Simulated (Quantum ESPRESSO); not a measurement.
# NdSb (P4/mmm): the Sb K absorption edge, part 4 of 4

Aim: the near-edge shape at the Sb K edge of NdSb (P4/mmm), and what the core hole does to it.

Quantum ESPRESSO 7.5; X-ray absorption near-edge structure, plane-wave PAW PBE, one-electron final states by a Lanczos continued fraction.

So far. Step 10 (Spectrum with FCH, Sb atom 2): Against the first run the r.m.s. difference is 1 %. The highest intensity below 24 eV goes from 7.3 eV (1.08) to 7.4 eV (1.09). Step 13 (Spectrum with HCH, Sb atom 2): Against the first run the r.m.s. difference is 2 %. The highest intensity below 24 eV goes from 7.3 eV (1.08) to 8.1 eV (1.09).

### Step 15. Supercell with XCH, Sb atom 2

Level of this step: plane-wave PAW DFT, PBE, scalar-relativistic, self-consistent field (Quantum ESPRESSO).

A smaller cell brings the holes closer; here they are 4.9 Å apart.

Changed against the first core-hole run: supercell atoms from 8 to 4.

File scf.in:

```
&control
   calculation='scf', prefix='x', pseudo_dir='../pp', outdir='tmp', tprnfor=.true.
/
&system
   ibrav=0, nat=4, ntyp=3, nbnd=21
   ecutwfc=40, ecutrho=230
   occupations='smearing', smearing='mv', degauss=0.015
/
&electrons
   conv_thr=4.0e-08, electron_maxstep=120
   mixing_beta=0.5
/
ATOMIC_SPECIES
Nd 1.0 Nd.pbe-spdn-kjpaw.UPF
Sb0 1.0 Sb.pbe-n-kjpaw-1sch.UPF
Sb 1.0 Sb.pbe-n-kjpaw.UPF
CELL_PARAMETERS angstrom
  3.80600000 0.00000000 3.12300000
  0.00000000 3.80600000 3.12300000
  -3.80600000 0.00000000 3.12300000
ATOMIC_POSITIONS crystal
Nd   0.00000000 0.00000000 0.00000000
Nd   0.50000000 0.00000000 0.50000000
Sb0  0.25000000 0.50000000 0.75000000
Sb   0.75000000 0.50000000 0.25000000
K_POINTS automatic
7 7 7 0 0 0
```

Run with:

```
OMP_NUM_THREADS=1 mpirun --oversubscribe --bind-to none -np 4 pw.x -nk 4 -in scf.in > scf.out
```

What it wrote:

```text
     [... banner and references ...]
[banner, memory and clock lines left out]
using ibrav=0 with symmetry is DISCOURAGED, use correct ibrav instead

     G-vector sticks info

     bravais-lattice index     =            0
     lattice parameter (alat)  =       9.3037  a.u.
     unit-cell volume          =     610.5710 (a.u.)^3
     number of atoms/cell      =            4
     number of atomic types    =            3
[...]
convergence has been achieved in   8 iterations

     Forces acting on atoms (cartesian axes, Ry/au):

     atom    1 type  1   force =    -0.00000000    0.00000000   -0.00000000
     atom    2 type  1   force =     0.00000000   -0.00000000    0.00000000
     atom    3 type  2   force =     0.00000000    0.00000000   -0.00000000
     atom    4 type  3   force =     0.00000000   -0.00000000    0.00000000

     Total force =     0.000000     Total SCF correction =     0.000000

     XML data file, charge density, pseudopotentials, collected wavefunctions
[key lines of the parts left out:]
!    total energy              =   -1664.31210980 Ry
the Fermi energy is    14.5965 ev
```

Run time: 10 s. Hardware: 4 MPI ranks of AMD EPYC 9R14 (Zen 4), shared host; peak memory 0.11 GiB.

Energy with the hole: -845894.675 eV, cores included.

### Step 16. Spectrum with XCH, Sb atom 2

Changed against the first core-hole run: supercell atoms from 8 to 4.

File xspectra.in:

```
&input_xspectra
   calculation='xanes_dipole', edge='K'
   prefix='x', outdir='tmp', xiabs=2, xe0=14.5965
   xonly_plot=.false., x_save_file='xanes.sav'
   xniter=3000, xcheck_conv=20, xerror=0.005
   xcoordcrys=.false., xepsilon(1)=1, xepsilon(2)=0, xepsilon(3)=0
/
&plot
   xnepoint=501, xemin=-10, xemax=70, terminator=.true., cut_occ_states=.true.
   xgamma=0.4
/
&pseudos
   filecore='../Sb.wfc'
/
&cut_occ
   cut_desmooth=0.1, cut_stepl=0.05, cut_stepu=0.05, cut_ierror=1e-5
/
6 6 6 0 0 0
```

Run with:

```
OMP_NUM_THREADS=1 mpirun --oversubscribe --bind-to none -np 4 xspectra.x -nk 4 -in xspectra.in > xspectra.out
```

What it wrote:

```text
     [... banner and references ...]
Reading input_file

     calculation: xanes_dipole

     xepsilon  [cartesian coordinates]:   1.000000   0.000000   0.000000

     xonly_plot: FALSE
        => complete calculation: Lanczos + spectrum plot

     filecore (core-wavefunction file): ../Sb.wfc

     main plot parameters:
        cut_occ_states: TRUE
        gamma_mode:  constant
        -> using xgamma [eV]:  0.40
        xemin [eV]: -10.00
        xemax [eV]:  70.00
        xnepoint:  501
        xe0 [eV]:  14.596500 (energy zero read in input file)

[...]
x_save_file name:
     ->  xanes.sav
     x_save_file version:  2

     ... End STEP 1 ...

     ... Begin STEP 2 ...

     The spectrum is calculated using the following parameters:
        xe0 [eV]:   14.5965
        the occupied states are elimintate from the spectrum
        xemin [eV]: -10.00
        xemax [eV]:  70.00
        xnepoint:  501
        constant broadening parameter [eV]:    0.400
        Core level energy [eV]: -0.3049E+05
         (from electron binding energy of neutral atoms in X-ray data booklet)

     Cross-section successfully written in xanes.dat

     ... End STEP 2 ...

                                END JOB XSpectra
```

It took 48 s on 4 MPI ranks; peak memory 0.1 GiB; 3.2 min of CPU time.

```
E (eV)  first run  this run
  -2.0       0.46      0.46
  -1.0       0.54      0.54
   0.0       0.63      0.63
   1.0       0.72      0.73
   2.0       0.81      0.82
   3.0       0.90      0.90
   4.0       0.97      0.97
   5.0       1.03      1.03
   6.0       1.06      1.06
   7.0       1.08      1.08
   8.0       1.08      1.08
   9.0       1.07      1.07
  10.0       1.05      1.05
  11.0       1.04      1.04
  12.0       1.04      1.03
  13.0       1.04      1.03
  14.0       1.04      1.03
  15.0       1.04      1.04
  16.0       1.05      1.04
  17.0       1.05      1.05
  18.0       1.05      1.05
  19.0       1.05      1.05
  20.0       1.04      1.05
  21.0       1.03      1.04
  22.0       1.03      1.03
  23.0       1.02      1.02
  24.0       1.01      1.01
  25.0       1.00      1.00
  26.0       1.00      1.00
  27.0       1.00      1.00
  28.0       1.00      1.00
  29.0       1.00      0.99
  30.0       0.99      0.99
  31.0       0.99      0.99
  32.0       0.99      0.99
```

Against the first run the r.m.s. difference is 0 %. The highest intensity below 24 eV goes from 7.3 eV (1.08) to 7.4 eV (1.08).

The photon energy of the zero moves by +0.07 eV.

### Step 17. What the core hole does

Both curves are counted from their own zero, so only the shift of weight within the empty states shows.

```
E (eV)  no hole   XCH
  -2.0     0.43  0.46
  -1.0     0.50  0.54
   0.0     0.59  0.63
   1.0     0.68  0.72
   2.0     0.77  0.81
   3.0     0.85  0.90
   4.0     0.92  0.97
   5.0     0.99  1.03
   6.0     1.04  1.06
   7.0     1.08  1.08
   8.0     1.10  1.08
   9.0     1.10  1.07
  10.0     1.09  1.05
  11.0     1.08  1.04
  12.0     1.06  1.04
  13.0     1.05  1.04
  14.0     1.05  1.04
  15.0     1.05  1.04
  16.0     1.06  1.05
  17.0     1.06  1.05
  18.0     1.07  1.05
  19.0     1.07  1.05
  20.0     1.07  1.04
  21.0     1.06  1.03
  22.0     1.06  1.03
  23.0     1.05  1.02
  24.0     1.03  1.01
  25.0     1.02  1.00
  26.0     1.02  1.00
  27.0     1.01  1.00
  28.0     1.01  1.00
  29.0     1.01  1.00
  30.0     1.00  0.99
  31.0     1.00  0.99
  32.0     0.99  0.99
```

With each curve scaled to its own mean, the area from −2 to 6 eV with the hole is 6.4 against 6.0, and the centre of weight from −1 to 20 eV moves by -0.1 eV (first and strongest maxima below 20 eV: 8.6 eV (1.10) and 19.4 eV (1.07) without the hole, 7.3 eV (1.08) with it), a small effect on these measures.

### Step 18. Runs not followed above

These runs aren't followed: redraws of a spectrum that repeat one shown, runs with a planted fault or a state judged unsound, or a program's part that gave no sound spectrum.

| program | step | status | elapsed |
| --- | --- | --- | --- |
| Quantum ESPRESSO | no core hole, redrawn | converged | 7.3 s |
| Quantum ESPRESSO | spectrum with XCH, redrawn | converged | 4.7 s |

### Step 19. What came out

| Item | Value |
| --- | --- |
| absorber and edge | Sb K, atom 2 of the ground-state input (counted from 1) |
| surroundings | 8 Nd at 3.11 Å and 2 Sb at 3.12 Å (10-fold, site symmetry 4/mmm) |
| highest intensity below 24 eV | 7.3 eV above the zero, height 1.08 |

The Sb K edge of atom 2, with 8 Nd at 3.11 Å and 2 Sb at 3.12 Å (10-fold, site symmetry 4/mmm), has its highest intensity of the first 24 eV at 7.3 eV above the zero, 1.1 times the mean level of the first 20 eV (Lorentzian half width 4.58 eV (not a setting of the program: the run's 0.4 eV curve was folded afterwards with a further Lorentzian)). With each curve scaled to its own mean, the area from −2 to 6 eV with the hole is 6.4 against 6.0, and the centre of weight from −1 to 20 eV moves by -0.1 eV (first and strongest maxima below 20 eV: 8.6 eV (1.10) and 19.4 eV (1.07) without the hole, 7.3 eV (1.08) with it), a small effect on these measures. Changing the core hole to FCH alters the shape by 1 % r.m.s., so the result is insensitive to this choice. Changing the core hole from full to half alters the shape by 2 % r.m.s., so the result is insensitive to this choice. Changing the supercell atoms from 8 to 4 alters the shape by 0 % r.m.s., so this setting is converged. At the Sb K edge of atom 2 polarisation matters most near 0.6 eV, where the curves differ by 0.3 on this scale. The run has no spin polarisation, although Nd can carry a moment. Lanthanide 4f electrons are frozen in the core. The holes are only 6.2 Å apart, so the shape is probably not converged with cell size; no larger cell was run here. Lifetime broadening is put in by hand, and intensities beyond about 20 eV depend on it and on the partial waves. The structure is a published determination, not relaxed.

[Banner, clock and machine lines of the logs are left out without a mark of their own.]

[Logs are printed without paths, hosts, clocks, repeated set-up lines and the standing remarks that a program may print on its own settings, such as how far it seeks lower states.]

[Hosts, paths, dates, database ids (printed as entryN), source tags and the programs' standing remarks are cut or masked in the printed files.]

[Lists of maxima count a maximum above −3 eV only where it reaches 4 % of the highest in the window and stands out from its surroundings by 2 % of it (1.5 % where it reaches 55 %); shoulders and weaker maxima are passed over, and of the rest the first, up to two pre-edge ones and the few strongest are named.]
